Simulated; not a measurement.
# ZrN (Fm-3m): phonon-mediated transition temperature

Wanted: λ, ω_log and Tc of ZrN (Fm-3m). The cell shown first is a relaxed one, from steps not shown here.

Method: DFT PBE, scalar-relativistic, plane waves, PAW; PAW set soft_1.

## Step 1: The cell after earlier relaxation steps

It takes space group Fm-3m (No. 225, cubic). Conventional cell: a = 4.595 Å, b = 4.595 Å, c = 4.595 Å, α = 90.00°, β = 90.00°, γ = 90.00°. Zr has 6 N at 2.30 Å nearest. Nearest to N lie 6 Zr at 2.30 Å. Farther neighbours and most contacts between anions are not listed.

## Step 2: Resistivity: q 4×4×4, k 12×12×12, scattering 16×16×16

The run that gives the couplings also evaluates McMillan's and Allen and Dynes's formulas and, where asked, the Eliashberg equations, over a range of μ*.

input.yaml reads:

```yaml
crystal:
  lattice:
    - [0.0, 2.2973749649, 2.2973749649]
    - [2.2973749649, 0.0, 2.2973749649]
    - [2.2973749649, 2.2973749649, 0.0]
  atoms:
    - { symbol: Zr, position: [0.5, 0.5, 0.5] }
    - { symbol: "N", position: [0.0, 0.0, 0.0] }
kpoints:
  mp_grid: { grid: [12, 12, 12] }
hamiltonian:
  xc: pbe
  pseudopotentials: { kind: paw, paw: { folder: soft_1 } }
scf:
  occupations: { method: methfessel_paxton, width: 0.2 }
output:
  eigenvalues: true
phonons:
  method: dfpt
  qmesh: [4, 4, 4]
  temperatures: { t_max: 1000, t_step: 50 }
  qpath:
    path:
      - [[0.0, 0.0, 0.0], [0.5, 0.0, 0.5], [0.625, 0.25, 0.625]]
      - [[0.375, 0.375, 0.75], [0.0, 0.0, 0.0], [0.5, 0.5, 0.5], [0.5, 0.25, 0.75], [0.5, 0.0, 0.5]]
    npoints: 10
  electrical_resistivity:
    mesh: [16, 16, 16]
    temperatures: [20.0, 50.0, 80.0, 100.0, 150.0, 200.0, 273.0, 300.0, 400.0, 500.0, 600.0, 800.0]
  superconductivity: { mesh: [16, 16, 16] }
```

On the command line:

```bash
dft run input.yaml --threads 8 --pin off --max-ram 20480MiB --backend cpu --events-out ev --progress --plain --runs-dir out
```

Numbers of over 12 decimals in the logs are rounded to 6 here.

The log of the run:

```text
Engine: dft, aarch64-unknown-linux-gnu
Pseudopotentials: kind: paw
Pseudopotential: Zr, paw, valence charge 12, recommended cutoff 420 eV (normal), soft_1/Zr.paw
Pseudopotential: N, paw, valence charge 5, recommended cutoff 420 eV (normal), soft_1/N.paw
Functional definition: PBE
  parameter kappa = 0.804
  parameter beta = 0.066725
  exchange = pbe_x(kappa = kappa, mu = beta*pi^2/3)
  correlation = pbe_c(beta = beta)
Crystal: 2 atoms, lattice volume = 24.251 Å³
Basis set: ecut = 420 eV, 459 PW (Γ), exchange–correlation on 48×48×48 points (8 copies of the dense FFT grid, shifted against one another)
Bands: 13, of which v1, the nominal top of the filled ones, is band 9 counted from 1 (8 counted from 0)
Symmetry: 48 space group operations
k-points: 72 of 1728
Non-local potential: Zr, projectors of the file, l = 0: 3, l = 1: 2, l = 2: 2, l = 3: 1
Non-local potential: N, projectors of the file, l = 0: 2, l = 1: 2, l = 2: 1
PAW form: soft (Blöchl's): semilocal exchange-correlation on the pseudo side does not see the compensation charge
PAW one-centre angular grid: Zr, 590 points (default); XC on 64 Gauss nodes
PAW one-centre angular grid: N, 110 points (default); XC on 64 Gauss nodes
Initial density: superposition of atomic densities (chi_scale 0.1, normalization cell, long waves kept (reshape's long-wave potential 0.00 eV rms))
Initial wavefunctions: pseudopotential atomic-orbital guess
Functional: x = pbe(κ = 0.804, μ = 0.219515), c = pbe(β = 0.066725)
SCF iter   1: F=—  HF=-4571.427019 eV  |F-HF|=—  |Δ(HF+E_count)|=         —  Δρ=4.35e-2  dr2=5.74e-1  ethr=3.10e-3  ⟨swp⟩=4.9  Hψ=4465  notcnv=0
preconditioner: auto → none  [metal: Δε(μ)=0.045 eV  Ē_g=18.939 eV  σ=0.200 eV  W_gap=0.19  n_scr=8 (ndim 8)  ℏωp=29.2 eV  f_vac=0.000  D(μ)=0.44/eV (n_scr^D=0)  sad-step TF]
SCF iter   2: F=—  HF=-4571.389834 eV  |F-HF|=—  |Δ(HF+E_count)|=   3.72e-2  S|Δr|=    0.00e0  Δρ=3.01e-2  dr2=2.87e-1  ethr=3.10e-3  ⟨swp⟩=1.0  Hψ=1512  notcnv=0
SCF iter   3: F=—  HF=-4571.340314 eV  |F-HF|=—  |Δ(HF+E_count)|=   4.95e-2  S|Δr|=    0.00e0  Δρ=1.83e-3  dr2=2.57e-4  ethr=1.69e-3  ⟨swp⟩=2.0  Hψ=1451  notcnv=0
SCF iter   4: F=—  HF=-4571.340686 eV  |F-HF|=—  |Δ(HF+E_count)|=   3.71e-4  S|Δr|=    0.00e0  Δρ=4.15e-4  dr2=4.28e-5  ethr=1.51e-6  ⟨swp⟩=2.0  Hψ=1783  notcnv=0
SCF iter   5: F=—  HF=-4571.340679 eV  |F-HF|=—  |Δ(HF+E_count)|=   7.19e-6  S|Δr|=    0.00e0  Δρ=5.64e-5  dr2=2.26e-7  ethr=2.52e-7  ⟨swp⟩=2.2  Hψ=1512  notcnv=0
SCF iter   6: F=—  HF=-4571.340679 eV  |F-HF|=—  |Δ(HF+E_count)|=   4.60e-7  S|Δr|=    0.00e0  Δρ=8.68e-6  dr2=1.22e-8  ethr=1.33e-9  ⟨swp⟩=2.0  Hψ=1469  notcnv=0  defer=10
SCF iter   7: F=—  HF=-4571.340679 eV  |F-HF|=—  |Δ(HF+E_count)|=  4.49e-10  S|Δr|=    0.00e0  Δρ=1.88e-6  dr2=5.83e-10  ethr=7.16e-11  ⟨swp⟩=2.2  Hψ=1401  notcnv=0  defer=10
SCF iter   8: F=—  HF=-4571.340679 eV  |F-HF|=—  |Δ(HF+E_count)|=  1.24e-10  S|Δr|=    0.00e0  Δρ=3.96e-7  dr2=2.52e-11  ethr=3.43e-12  ⟨swp⟩=2.5  Hψ=1415  notcnv=0  defer=10
SCF iter   9: F=-4571.340679 eV  HF=-4571.340679 eV  |F-HF|=0.00e0  |Δ(HF+E_count)|=  6.37e-12  S|Δr|=    0.00e0  Δρ=4.56e-8  dr2=3.22e-13  ethr=1.00e-12  ⟨swp⟩=6.0  Hψ=3647  notcnv=0
the search or the solves at the SCF's close seem to have found levels that the self-consistency loop had missed (the run counts 1). By its estimate they hold under 1e-12 electrons; where the run keeps them, the occupations were computed again with them
SCF 1 converged in 9 iterations: F = -4571.340679 eV  dr2 = 3.22e-13
  greatest PAW one-centre occupation: 0.997 electrons in one spin orbital (limit 2), on the Zr atom at site 0 (counted from 0), in its partial waves of l = 0
phonons: the bands overlap, so this run is a metal and interpolates without the dipole-dipole term. If the crystal is really an insulator or semiconductor, its LO-TO splitting is missing
NSCF: frozen V_eff on 72 k-points
NSCF: frozen V_eff on 163 k-points
DFPT response loops at q = (0, 0, 0) (fractional): preconditioner auto → Kerker (q_TF=auto, 2.571 Å⁻¹) (partly filled bands, converged f_vac=0.000); β = 1.00, the filter's whole step (`scf.mixing.beta` (0.50) is not read by the response loops under this deck's `scf.mixing.preconditioner`; to damp them name `kerker` or `kerker_dos`, under which they read `scf.mixing.beta`, and type it under 1.00, their step now; both keys bind the ground state too); Broyden in place of MSR1
NSCF: frozen V_eff on 1872 k-points
DFPT response loops at q = (0, 0, 0.25) (fractional): mixed as the last ones told, above
NSCF: frozen V_eff on 952 k-points
DFPT response loops at q = (0, 0, -0.5) (fractional): mixed as the last ones told, above
NSCF: frozen V_eff on 1020 k-points
DFPT response loops at q = (0, 0.25, 0.25) (fractional): mixed as the last ones told, above
NSCF: frozen V_eff on 3456 k-points
DFPT response loops at q = (0, 0.25, -0.5) (fractional): mixed as the last ones told, above
NSCF: frozen V_eff on 1872 k-points
DFPT response loops at q = (0, 0.25, -0.25) (fractional): mixed as the last ones told, above
NSCF: frozen V_eff on 560 k-points
DFPT response loops at q = (0, -0.5, -0.5) (fractional): mixed as the last ones told, above
NSCF: frozen V_eff on 1020 k-points
DFPT response loops at q = (0.25, -0.5, -0.25) (fractional): mixed as the last ones told, above
SCF iter   1: F=—  HF=-4571.427019 eV  |F-HF|=—  |Δ(HF+E_count)|=         —  Δρ=4.35e-2  dr2=5.74e-1  ethr=3.10e-3  ⟨swp⟩=4.9  Hψ=4465  notcnv=0
SCF iter   2: F=—  HF=-4571.389834 eV  |F-HF|=—  |Δ(HF+E_count)|=   3.72e-2  S|Δr|=    0.00e0  Δρ=3.01e-2  dr2=2.87e-1  ethr=3.10e-3  ⟨swp⟩=1.0  Hψ=1512  notcnv=0
SCF iter   3: F=—  HF=-4571.340314 eV  |F-HF|=—  |Δ(HF+E_count)|=   4.95e-2  S|Δr|=    0.00e0  Δρ=1.83e-3  dr2=2.57e-4  ethr=1.69e-3  ⟨swp⟩=2.0  Hψ=1451  notcnv=0
SCF iter   4: F=—  HF=-4571.340686 eV  |F-HF|=—  |Δ(HF+E_count)|=   3.71e-4  S|Δr|=    0.00e0  Δρ=4.15e-4  dr2=4.28e-5  ethr=1.51e-6  ⟨swp⟩=2.0  Hψ=1783  notcnv=0
SCF iter   5: F=—  HF=-4571.340679 eV  |F-HF|=—  |Δ(HF+E_count)|=   7.19e-6  S|Δr|=    0.00e0  Δρ=5.64e-5  dr2=2.26e-7  ethr=2.52e-7  ⟨swp⟩=2.2  Hψ=1512  notcnv=0
SCF iter   6: F=—  HF=-4571.340679 eV  |F-HF|=—  |Δ(HF+E_count)|=   4.60e-7  S|Δr|=    0.00e0  Δρ=8.68e-6  dr2=1.22e-8  ethr=1.33e-9  ⟨swp⟩=2.0  Hψ=1469  notcnv=0  defer=10
SCF iter   7: F=—  HF=-4571.340679 eV  |F-HF|=—  |Δ(HF+E_count)|=  4.49e-10  S|Δr|=    0.00e0  Δρ=1.88e-6  dr2=5.83e-10  ethr=7.16e-11  ⟨swp⟩=2.2  Hψ=1401  notcnv=0  defer=10
SCF iter   8: F=—  HF=-4571.340679 eV  |F-HF|=—  |Δ(HF+E_count)|=  1.24e-10  S|Δr|=    0.00e0  Δρ=3.96e-7  dr2=2.52e-11  ethr=3.43e-12  ⟨swp⟩=2.5  Hψ=1415  notcnv=0  defer=10
[...]
Hall coefficient in a weak field at 20 K (a third of the trace): -1.617e-10 m³/C (as a tensor it moves by 4.8 % between the two finest meshes); by each state's relaxation time: -1.726e-10 m³/C; by a constant relaxation time: -1.256e-10 m³/C
  mean free path at 50 K (of a tensor a third of its trace): 642 nm by what each carries, 458 by the Fermi surface alone
  Hall coefficient in a weak field at 50 K (a third of the trace): -1.686e-10 m³/C (as a tensor it moves by 3.0 % between the two finest meshes); by each state's relaxation time: -1.527e-10 m³/C; by a constant relaxation time: -1.262e-10 m³/C
  mean free path at 80 K (of a tensor a third of its trace): 93.1 nm by what each carries, 68.6 by the Fermi surface alone
  Hall coefficient in a weak field at 80 K (a third of the trace): -1.672e-10 m³/C (as a tensor it moves by 2.8 % between the two finest meshes); by each state's relaxation time: -1.430e-10 m³/C; by a constant relaxation time: -1.264e-10 m³/C
  mean free path at 100 K (of a tensor a third of its trace): 45.1 nm by what each carries, 36.0 by the Fermi surface alone
  Hall coefficient in a weak field at 100 K (a third of the trace): -1.565e-10 m³/C (as a tensor it moves by 1.9 % between the two finest meshes); by each state's relaxation time: -1.390e-10 m³/C; by a constant relaxation time: -1.264e-10 m³/C
  mean free path at 150 K (of a tensor a third of its trace): 16.7 nm by what each carries, 14.9 by the Fermi surface alone
  Hall coefficient in a weak field at 150 K (a third of the trace): -1.430e-10 m³/C (as a tensor it moves by 0.5 % between the two finest meshes); by each state's relaxation time: -1.348e-10 m³/C; by a constant relaxation time: -1.264e-10 m³/C
  mean free path at 200 K (of a tensor a third of its trace): 9.86 nm by what each carries, 9.10 by the Fermi surface alone
  Hall coefficient in a weak field at 200 K (a third of the trace): -1.395e-10 m³/C (as a tensor it moves by 0.1 % between the two finest meshes); by each state's relaxation time: -1.333e-10 m³/C; by a constant relaxation time: -1.264e-10 m³/C
  mean free path at 273 K (of a tensor a third of its trace): 6.11 nm by what each carries, 5.75 by the Fermi surface alone
  Hall coefficient in a weak field at 273 K (a third of the trace): -1.374e-10 m³/C (as a tensor it moves by 0.2 % between the two finest meshes); by each state's relaxation time: -1.319e-10 m³/C; by a constant relaxation time: -1.263e-10 m³/C
  mean free path at 300 K (of a tensor a third of its trace): 5.36 nm by what each carries, 5.07 by the Fermi surface alone
  Hall coefficient in a weak field at 300 K (a third of the trace): -1.370e-10 m³/C (as a tensor it moves by 0.2 % between the two finest meshes); by each state's relaxation time: -1.316e-10 m³/C; by a constant relaxation time: -1.263e-10 m³/C
  mean free path at 400 K (of a tensor a third of its trace): 3.72 nm by what each carries, 3.54 by the Fermi surface alone
  Hall coefficient in a weak field at 400 K (a third of the trace): -1.362e-10 m³/C (as a tensor it moves by 0.2 % between the two finest meshes); by each state's relaxation time: -1.309e-10 m³/C; by a constant relaxation time: -1.263e-10 m³/C
  mean free path at 500 K (of a tensor a third of its trace): 2.88 nm by what each carries, 2.74 by the Fermi surface alone
  Hall coefficient in a weak field at 500 K (a third of the trace): -1.361e-10 m³/C (as a tensor it moves by 0.2 % between the two finest meshes); by each state's relaxation time: -1.308e-10 m³/C; by a constant relaxation time: -1.263e-10 m³/C
  mean free path at 600 K (of a tensor a third of its trace): 2.35 nm by what each carries, 2.25 by the Fermi surface alone
  Hall coefficient in a weak field at 600 K (a third of the trace): -1.361e-10 m³/C (as a tensor it moves by 0.2 % between the two finest meshes); by each state's relaxation time: -1.308e-10 m³/C; by a constant relaxation time: -1.263e-10 m³/C
  mean free path at 800 K (of a tensor a third of its trace): 1.74 nm by what each carries, 1.66 by the Fermi surface alone
  Hall coefficient in a weak field at 800 K (a third of the trace): -1.363e-10 m³/C (as a tensor it moves by 0.1 % between the two finest meshes); by each state's relaxation time: -1.311e-10 m³/C; by a constant relaxation time: -1.264e-10 m³/C
  the resistivity times a path that all electrons share, by the Fermi surface of the deck's mesh alone (a third of the trace): 7.204e-16 Ω·m²
  not converged in the mesh (λ; λ_tr; the resistivity at 20 K by 2.60 %; the resistivity at 50 K by 11.34 %; the resistivity at 80 K by 9.75 %; the resistivity at 100 K by 9.50 %; the resistivity at 150 K by 9.90 %; the resistivity at 200 K by 10.34 %; the resistivity at 273 K by 10.64 %; the resistivity at 300 K by 10.69 %; the resistivity at 400 K by 10.69 %; the resistivity at 500 K by 10.54 %; the resistivity at  [...]
  vibrations of 64 cells: unjudged by the run; compare a larger repeat
  the changes of the potential over all sites missed a rigid shift's by 0.00 % (the site terms' by 0.00 %)
  at the force constants' own smearing the fine mesh and the k-points of their solves give squared frequencies that differ by 28.6 % of the larger at the most, at (0, 0, -0.5)
--- Superconductivity: potentials and phonons of a 4×4×4 supercell ---
           mesh         λ    ħω_log (meV)  μ* declared at (meV)
       16×16×16    0.7519          30.133               38.631
          8×8×8    0.7988          30.324               38.859
          4×4×4    0.7061          30.543               38.049
  λ by the species' shares of the modes' patterns: Zr 0.4887, N 0.2632
  with the Fermi level up to 61.8 meV (the hardest mode) off, states and modes as they are: density of states 0.3383 to 0.3492 /eV of one spin and cell, λ 0.7408 to 0.7596
  transition temperature on the deck's mesh (K), isotropic and anisotropic, restricted to the Fermi surface (FSR) and over the full bandwidth (FBW), and the last with the density of states resolved in a narrower window:
        μ*   McMillan   Allen–Dynes      iso. FSR      iso. FBW    aniso. FSR    aniso. FBW  narrow window
      0.08     16.506        17.320        16.083        16.079        16.679        16.691         16.683
      0.10     14.363        15.003        13.639        13.638        14.231        14.243         14.236
      0.12     12.322        12.822        11.402        11.402        11.985        11.995         11.990
      0.13     11.345        11.785        10.364        10.363        10.939        10.947         10.944
      0.14     10.399        10.785         9.380         9.379         9.947         9.953          9.951
      0.16      8.609         8.903         7.578         7.574         8.121         8.123          8.124
      0.20      5.488         5.648         4.636         4.625         5.113         5.103          5.111
  isotope coefficients −∂ln Tc/∂ln M under μ* = 0.13, the force constants as they are, of the isotropic transitions restricted to the Fermi surface and over the full bandwidth: Zr 0.360 and 0.360, N 0.058 and 0.058
  gaps at the Fermi level over the full bandwidth under μ* = 0.1, 3.561 K: 1.482 to 2.661 meV
  gaps at the Fermi level over the full bandwidth under μ* = 0.13, 2.737 K: 1.068 to 2.041 meV
  gaps at the Fermi level over the full bandwidth under μ* = 0.16, 2.031 K: 0.738 to 1.516 meV
  not converged in the mesh (λ, the transition temperature): between neighbouring meshes, the two finest first, λ moves by 6.24 % and 11.61 % and the anisotropic transition temperature over the full bandwidth at μ* = 0.13 by 19.33 % and 28.02 %; converged means that the two finest part by at most 2.00 % and 5.00 %
  vibrations of 64 cells: unjudged by the run; compare a larger repeat
  the changes of the potential over all sites missed a rigid shift's by 0.00 % (the site terms' by 0.00 %)
  at the force constants' own smearing the fine mesh and the k-points of their solves give squared frequencies that differ by 28.6 % of the larger at the most, at (0, 0, -0.5)
[key lines of the parts left out:]
SCF converged after 9 iterations
Free energy (F): -4571.340679 eV
Fermi energy:    17.534261 eV
```

Elapsed: 3.2 min, on 8 threads of Arm Neoverse V1, shared host; peak memory 4.5 GiB.

Reading the cycles: dr2 is the Hartree energy of the density residual (eV), the measure of convergence; HF is the Harris–Foulkes estimate of the energy, which meets the free energy F at convergence.

This run has no spin polarisation although its electron count is odd.

Numbers from this step:

```yaml
volume_per_atom: 12.13 Å³/atom
metallic_on_mesh: yes
gap_on_the_k_mesh: 0 eV
zero_point_energy: 0.1221 eV/cell
share_of_imaginary_modes_in_the_plain_interpolation_between_solved_wavevectors: 0
highest_frequency_solved_or_plainly_interpolated: 513.2 cm⁻¹
debye_temperature_second_moment: 671 K
resistivity_at_300_k: 14.22 μΩ cm
coupling_constant_lambda: 0.7519
density_of_states_at_the_fermi_level: 0.3445 states/eV a spin and cell
log_mean_phonon_energy_omega_log: 30.13 meV
transport_coupling_constant_lambda_tr: 0.9851, 0.9851, 0.9851 (xx, yy, zz)
drude_plasma_energy: 8.341, 8.341, 8.341 eV (xx, yy, zz)
resistivity_times_mean_free_path: 7.204, 7.204, 7.204 × 10⁻¹⁶ Ω m² (xx, yy, zz)
second_moment_phonon_energy_omega: 38.63 meV
coupling_lambda_by_branch: 0.208, 0.101, 0.184, 0.0877, 0.0888, 0.0823 (branches by rank of frequency)
```

Transition temperatures:

```tsv
μ*	McMillan Tc (K)	Allen–Dynes Tc (K)	isotropic Fermi-surface Tc (K)	isotropic full bandwidth Tc (K)	anisotropic Fermi-surface Tc (K)	anisotropic full bandwidth Tc (K)	anisotropic narrow window Tc (K)
0.08	16.5	17.3	16.1	16.1	16.7	16.7	16.7
0.1	14.4	15	13.6	13.6	14.2	14.2	14.2
0.12	12.3	12.8	11.4	11.4	12	12	12
0.13	11.3	11.8	10.4	10.4	10.9	10.9	10.9
0.14	10.4	10.8	9.38	9.38	9.95	9.95	9.95
0.16	8.61	8.9	7.58	7.57	8.12	8.12	8.12
0.2	5.49	5.65	4.64	4.63	5.11	5.1	5.11
```

(Part 1 of 2 ends here.)

[Logs are printed without paths, hosts, clocks, repeated set-up lines and the standing remarks that a program may print on its own settings, such as how far it seeks lower states.]

[Hosts, paths, dates, database ids (printed as entryN), source tags and the programs' standing remarks are cut or masked in the printed files.]
